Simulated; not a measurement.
# Where Y_Mg puts its levels in the gap of MgO (Fm-3m)

Charge states of Y_Mg in MgO (Fm-3m), set against the band edges. Model: a cell of 54 host atoms with 1 Mg taken out and 1 Y put in.

Main program and level: unnamed code; place-levels on r2SCAN runs: charge-transition levels and formation energies with image-charge correction and potential alignment at the atomic sites; PAW set soft_1.

The experiments to compare with:

For MgO, rocksalt (bulk crystal), “Electronic structure of alkaline earth and post-transition metal oxides” (2009, arxiv:0908.1581) quotes earlier work: band gap (literature experimental gap) 7.83 eV [Literature value based on experiment; other listed experimental values range from 7.7 to …].

**1. The starting structure**

The cell holds 54 atoms: 26 Mg, 27 O and 1 Y. Its edges and angles: a = 8.925 Å, b = 8.925 Å, c = 8.925 Å, α = 60.0°, β = 60.0°, γ = 60.0°. It derives from MgO (space group Fm-3m). Nearest the centre at fractional (0.667, 0.667, 0.333): Y51 at 0.00 Å, O28 at 2.10 Å, O44 at 2.10 Å, O32 at 2.10 Å, O34 at 2.10 Å, O46 at 2.10 Å, O50 at 2.10 Å, Mg9 at 2.98 Å.

The host's dielectric constants go in as inputs: 3.24 for the electrons alone, 10.37 with the ions, from a response run on this crystal (DFPT, PBEsol) at that run's own cell.

The cell's shortest repeat is 8.9 Å.

**2. The runs of each charge state**

A transition level is the Fermi level at which two charge states cost the same, so each charge needs its own total energy, at its own relaxed structure.

Random displacements of about 0.05 Å break the site symmetry at the start, so that the relaxation can reach a distorted minimum if there is one. Forces are taken at one point at (¼, ¼, ¼). The cell holds 1 electron more than the neutral one, with a uniform background that keeps it neutral on the whole.

The sampling was tested on the host first: at the k-points planned (1x1x1 shifted 0.25 0.25 0.25) its energy lies 0.020 eV an atom from the dense-mesh value, under the bound of 0.02 eV set for this test; that bounds the host's error, not the defect's.

One of the inputs; charge, spin and start change from state to state.

Contents of qm1.relax/input.yaml:

```yaml
crystal:
  lattice:
    - [0.0, 6.31124291, 6.31124291]
    - [6.31124291, 0.0, 6.31124291]
    - [6.31124291, 6.31124291, 0.0]
  atoms:
    - { symbol: Mg, position: [0.0, 0.0, 0.0] }
    - { symbol: O, position: [0.16666667, 0.16666667, 0.16666667] }
    - { symbol: Mg, position: [0.0, 0.0, 0.33333333] }
    - { symbol: O, position: [0.16666667, 0.16666667, 0.5] }
    - { symbol: Mg, position: [0.0, 0.0, 0.66666667] }
    - { symbol: O, position: [0.16666667, 0.16666667, 0.83333333] }
    - { symbol: Mg, position: [0.0, 0.33333333, 0.0] }
    - { symbol: O, position: [0.16666667, 0.5, 0.16666667] }
    - { symbol: Mg, position: [0.0, 0.33333333, 0.33333333] }
    - { symbol: O, position: [0.16666667, 0.5, 0.5] }
    - { symbol: Mg, position: [0.0, 0.33333333, 0.66666667] }
    - { symbol: O, position: [0.16666667, 0.5, 0.83333333] }
    - { symbol: Mg, position: [0.0, 0.66666667, 0.0] }
    - { symbol: O, position: [0.16666667, 0.83333333, 0.16666667] }
    - { symbol: Mg, position: [0.0, 0.66666667, 0.33333333] }
    - { symbol: O, position: [0.16666667, 0.83333333, 0.5] }
    - { symbol: Mg, position: [0.0, 0.66666667, 0.66666667] }
    - { symbol: O, position: [0.16666667, 0.83333333, 0.83333333] }
    - { symbol: Mg, position: [0.33333333, 0.0, 0.0] }
    - { symbol: O, position: [0.5, 0.16666667, 0.16666667] }
    - { symbol: Mg, position: [0.33333333, 0.0, 0.33333333] }
    - { symbol: O, position: [0.5, 0.16666667, 0.5] }
    - { symbol: Mg, position: [0.33333333, 0.0, 0.66666667] }
    - { symbol: O, position: [0.5, 0.16666667, 0.83333333] }
    - { symbol: Mg, position: [0.33333333, 0.33333333, 0.0] }
    - { symbol: O, position: [0.5, 0.5, 0.16666667] }
    - { symbol: Mg, position: [0.33333333, 0.33333333, 0.33333333] }
    - { symbol: O, position: [0.5, 0.5, 0.5] }
    - { symbol: Mg, position: [0.33333333, 0.33333333, 0.66666667] }
    - { symbol: O, position: [0.5, 0.5, 0.83333333] }
    - { symbol: Mg, position: [0.33333333, 0.66666667, 0.0] }
    - { symbol: O, position: [0.5, 0.83333333, 0.16666667] }
    - { symbol: Mg, position: [0.33333333, 0.66666667, 0.33333333] }
    - { symbol: O, position: [0.5, 0.83333333, 0.5] }
    - { symbol: Mg, position: [0.33333333, 0.66666667, 0.66666667] }
    - { symbol: O, position: [0.5, 0.83333333, 0.83333333] }
    - { symbol: Mg, position: [0.66666667, 0.0, 0.0] }
    - { symbol: O, position: [0.83333333, 0.16666667, 0.16666667] }
    - { symbol: Mg, position: [0.66666667, 0.0, 0.33333333] }
    - { symbol: O, position: [0.83333333, 0.16666667, 0.5] }
    - { symbol: Mg, position: [0.66666667, 0.0, 0.66666667] }
    - { symbol: O, position: [0.83333333, 0.16666667, 0.83333333] }
    - { symbol: Mg, position: [0.66666667, 0.33333333, 0.0] }
    - { symbol: O, position: [0.83333333, 0.5, 0.16666667] }
    - { symbol: Mg, position: [0.66666667, 0.33333333, 0.33333333] }
    - { symbol: O, position: [0.83333333, 0.5, 0.5] }
    - { symbol: Mg, position: [0.66666667, 0.33333333, 0.66666667] }
    - { symbol: O, position: [0.83333333, 0.5, 0.83333333] }
    - { symbol: Mg, position: [0.66666667, 0.66666667, 0.0] }
    - { symbol: O, position: [0.83333333, 0.83333333, 0.16666667] }
    - { symbol: "Y", position: [0.66666667, 0.66666667, 0.33333333] }
    - { symbol: O, position: [0.83333333, 0.83333333, 0.5] }
    - { symbol: Mg, position: [0.66666667, 0.66666667, 0.66666667] }
    - { symbol: O, position: [0.83333333, 0.83333333, 0.83333333] }
  host:
    repeats: [3, 3, 3]
    atoms:
      - { symbol: Mg, position: [0.0, 0.0, 0.0] }
      - { symbol: O, position: [0.5, 0.5, 0.5] }
total_charge: -1
basis:
  ecutwfc: 500
  xc_grid: 2
hamiltonian:
  xc: r2scan
  pseudopotentials: { kind: paw, paw: { folder: soft_1 } }
kpoints:
  mp_grid: { grid: [1, 1, 1], shift: [0.25, 0.25, 0.25] }
scf:
  occupations: { method: fixed }
  max_iter: 100
output:
  forces: true
  charged_corrections:
    epsilon: 3.24
    static_epsilon: 10.37
    defect_position: [0.666667, 0.666667, 0.333333]
relax:
  f_tol: 0.02
  max_steps: 80
  random_displacement: { amplitude: 0.05, seed: 940 }
checkpoint:
  write: "../qm1.relax.run"
  compress: false
  write_wavefunctions: true
  write_every: 100000
```

On the command line:

```console
> dft run input.yaml --threads 4 --pin off --max-ram 7536MiB --backend cpu --events-out ev --progress --plain --runs-dir out
```

Defect states can disperse in a cell of this size, so the energy is taken again at a 2×2×2 shifted mesh, on the relaxed structure.

The run of this state that the levels use, under r2SCAN:

Contents of qm1.point/input.yaml:

```yaml
crystal:
  checkpoint: "../qm1.relax.run"
  host: checkpoint
total_charge: -1
basis:
  ecutwfc: 500
  xc_grid: 2
hamiltonian:
  xc: r2scan
  pseudopotentials: { kind: paw, paw: { folder: soft_1 } }
kpoints:
  mp_grid: { grid: [2, 2, 2], shift: [0.5, 0.5, 0.5] }
scf:
  occupations: { method: fermi_dirac, width: 0.01 }
  max_iter: 100
output:
  forces: true
  eigenvalues: true
  charged_corrections:
    epsilon: 3.24
    static_epsilon: 10.37
    defect_position: [0.666667, 0.666667, 0.333333]
  eigenstates: { localisation: true }
  populations: true
  band_densities: [{ bands: [v1, v1] }, { bands: [c1, c1] }]
  write_density: true
  write_potential: true
  volumetric_format: npy
  elf: true
checkpoint:
  read: "../qm1.relax.run"
  write: "../qm1.point.run"
  compress: false
  write_wavefunctions: false
  write_every: 100000
```

Relaxations under r2SCAN at one point at (¼, ¼, ¼); times on 4 threads of Arm Neoverse V2, shared host:

```
charge  moment (μB)  occupations    outcome  steps  largest displacement against the far atoms (Å)     time
    −1            0        fixed  converged      5                                            0.08     52 s
     0            1        fixed  converged      4                                            0.08  1.7 min
    +1            0        fixed  converged      5                                            0.08     48 s
    −1            2        fixed  converged     10                                            0.16  5.2 min
```

Single points under r2SCAN at a 2×2×2 shifted mesh; times on 4 threads of Arm Neoverse V2, shared host:

```
charge  moment (μB)  occupations    outcome     time
    −1            0  fermi-dirac  converged     65 s
     0            1  fermi-dirac  converged  9.2 min
    +1            0  fermi-dirac  converged     50 s
    −1            2  fermi-dirac  converged  3.3 min
```

Distances (Å) from Y51 to the nearest atoms after relaxation with r2SCAN:

```
charge  moment (μB)      1.      2.      3.      4.      5.      6.
    −1            0  O 2.19  O 2.19  O 2.19  O 2.19  O 2.19  O 2.19
    −1            2  O 2.25  O 2.25  O 2.25  O 2.25  O 2.26  O 2.26
     0            1  O 2.18  O 2.18  O 2.18  O 2.18  O 2.18  O 2.18
    +1            0  O 2.18  O 2.18  O 2.18  O 2.18  O 2.18  O 2.18
```

**3. Levels against the band edges, r2SCAN**

A charged cell interacts with its images and the background, and its potential has another zero than the host's. place-levels removes the first by a point-charge model, screened by the static dielectric constant since the ions have relaxed around the charge, and the second by comparing potentials at atoms far from the defect.

The host is a run of the defect-free crystal in the same cutoffs, grids and k-points, so that basis and sampling errors cancel in part in the differences. The host is run in a cell of 2 atoms on a matching mesh. Its band edges are searched through the zone by a band path, so the gap is smaller than, or equal to, that on the mesh. Chemical potentials are energies per atom of Mg (hcp) and Y (hcp), run with the same functional and cutoff.

Contents of levels.point.yaml:

```yaml
host:
  run: host.point.run
states: [qm1.point.run, q0_M1.point.run, qp1.point.run, qm1_M2.point.run]
geometry_from:
  qm1.point.run: qm1.relax.run
  q0_M1.point.run: q0_M1.relax.run
  qp1.point.run: qp1.relax.run
  qm1_M2.point.run: qm1_M2.relax.run
chemical_potentials:
  Mg:
    energy: -1926.407918
    dataset: "<sha256 of the dataset>"
  "Y":
    energy: -3859.72699
    dataset: "<sha256 of the dataset>"
epsilon: 3.24
static_epsilon: 10.37
vertical:
  - { from: qm1.point.run, to: qm1.point_neutral.run }
  - { from: qp1.point.run, to: qp1.point_neutral.run }
  - { from: qm1_M2.point.run, to: qm1_M2.point_neutral.run }
```

On the command line:

```console
> dft place-levels levels.point.yaml -- --threads 4 --pin off --max-ram 7536MiB
```

Numbers of over 12 decimals in the logs are rounded to 6 here.

Output:

```text
[... repeated set-up lines and file paths are left out, and long positions are rounded to six places ...]
(+1/0) 5.678 eV above the valence edge (+6.521 eV without the band-filling correction), 0.000 eV under the conduction edge
(0/-1) 5.963 eV above the valence edge (+6.731 eV without the band-filling correction), in the conduction band
formation energy of charge +1: -2.811 eV with the Fermi level at the valence edge
formation energy of charge 0: +2.866 eV with the Fermi level at the valence edge
formation energy of charge -1: +8.829 eV with the Fermi level at the valence edge
vertical -1 to 0: no energy, since no alignment is typed
  the change from vertical[0].from (qm1.point.run) to vertical[0].to (qm1.point_neutral.run): by its potential at epsilon 3.24 it stands at 0.167 0.166 0.834, with an rms radius of about 4.0 Å (2.3 2.3 2.3 Å across the planes of the cell's vectors); [...]
vertical +1 to 0: no energy, since no alignment is typed
  the change from vertical[1].from (qp1.point.run) to vertical[1].to (qp1.point_neutral.run): by its potential at epsilon 3.24 it stands at 0.668 0.666 0.333, with an rms radius of about 3.0 Å (1.7 1.7 1.7 Å across the planes of the cell's vectors); [...]
vertical -1 to 0: no energy, since no alignment is typed
  the change from vertical[2].from (qm1_M2.point.run) to vertical[2].to (qm1_M2.point_neutral.run): by its potential at epsilon 3.24 it stands at 0.667 0.667 0.334, with an rms radius of about 3.3 Å (1.8 1.8 2.0 Å across the planes of the cell's vectors); [...]
  edges by r2scan, gap 5.678 eV; the host is sampled to repeats of 17.85 Å
  the defect's cells are sampled to repeats of 17.85 Å, like sampling
  charge +1: -69398.5245 eV with its correction of +0.649 eV, at epsilon 10.37, aligned at sites: +0.3966 eV, mean over 21 atomic sites at or beyond 4.46 Å from the defect at [0.6667, 0.6667, 0.3333], with +0.000000 for the charge's moments and without [...]
  charge 0: +0.000 eV for its dipole among its images, +0.000 omitted
  states[1] (q0_M1.point.run): levels filled in part (TS 0.006 eV): its energy is of no whole electron's
  charge -1: -69369.9032 eV with its correction of -0.181 eV, at epsilon 10.37, aligned at sites: +0.4329 eV, mean over 21 atomic sites at or beyond 4.46 Å from the defect at [0.6667, 0.6667, 0.3333], with +0.000000 for the charge's moments and without [...]
  charge -1: states[0] (qm1.point.run) stands 0.243 eV higher, with a moment of 0.00 μB against 2.00
  states[0] (qm1.point.run): levels filled in part (TS 0.004 eV): its energy is of no whole electron's
  of states[2] (qp1.point.run): it parts from the run at its places by a charge that spreads by about 1.7 Å along one vector (1.3 Å or more is wide), by its potential at epsilon 3.24, taken for that of held ions (one typed too small widens it), where the cell [...]
  of states[1] (q0_M1.point.run): a band-filling correction moves a carrier to the host's band edge, which changes its energy by -0.843 eV; [...]
  of states[3] (qm1_M2.point.run): how wide its charge is, is not read beside other atoms or cores, and a band state would take no correction. [...]
  of states[0] (qm1.point.run): how wide its charge is, is not read beside other atoms or cores, and a band state would take no correction. [...]
  vertical[0].from (qm1.point.run): levels filled in part (TS 0.004 eV): its energy is of no whole electron's
  of vertical[0].from (qm1.point.run): it parts from the run at its places by a charge that spreads by about 2.3 Å along one vector (1.3 Å or more is wide), by its potential at epsilon 3.24, taken for that of held ions (one typed too small widens it), where [...]
  vertical[0].to (qm1.point_neutral.run): levels filled in part (TS 0.006 eV): its energy is of no whole electron's
  of vertical[0].to (qm1.point_neutral.run): its moments are held at its close (magnetization.spin_locking), by a field of 0.416 eV a Bohr magneton, and its energy and levels are of the state that this holds: a run that lets them go can end lower; [...]
  of vertical[1].from (qp1.point.run): it parts from the run at its places by a charge that spreads by about 1.7 Å along one vector (1.3 Å or more is wide), by its potential at epsilon 3.24, taken for that of held ions (one typed too small widens it), where [...]
  vertical[1].to (qp1.point_neutral.run): levels filled in part (TS 0.006 eV): its energy is of no whole electron's
  of vertical[1].to (qp1.point_neutral.run): its moments are held at its close (magnetization.spin_locking), by a field of 0.423 eV a Bohr magneton, and its energy and levels are of the state that this holds: a run that lets them go can end lower; [...]
  of vertical[2].from (qm1_M2.point.run): its moments are held at its close (magnetization.spin_locking), by a field of 0.418 eV a Bohr magneton, and its energy and levels are of the state that this holds: a run that lets them go can end lower; [...]
  of vertical[2].to (qm1_M2.point_neutral.run): it set out from the moments of a save, which an earlier run chose (saved_moments_taken); stability_check_not_made
```

Wall time 0.39 s (4 threads of Arm Neoverse V2, shared host).

(Part 1 of 2 ends here.)

[Logs are printed without paths, hosts, clocks, repeated set-up lines and the standing remarks that a program may print on its own settings, such as how far it seeks lower states.]

[Hosts, paths, dates, database ids (printed as entryN), source tags and the programs' standing remarks are cut or masked in the printed files.]

[Where a table of states has a column of steps, it counts the stored structures, which are thinned; the runs took as many ionic steps or more.]

[A defect's name tells the site on which it was built; relaxed atoms can leave that site.]

[For some hosts the program warned that the k-mesh of the response run may be too coarse for force constants and the static dielectric constant; such warnings are not shown here.]
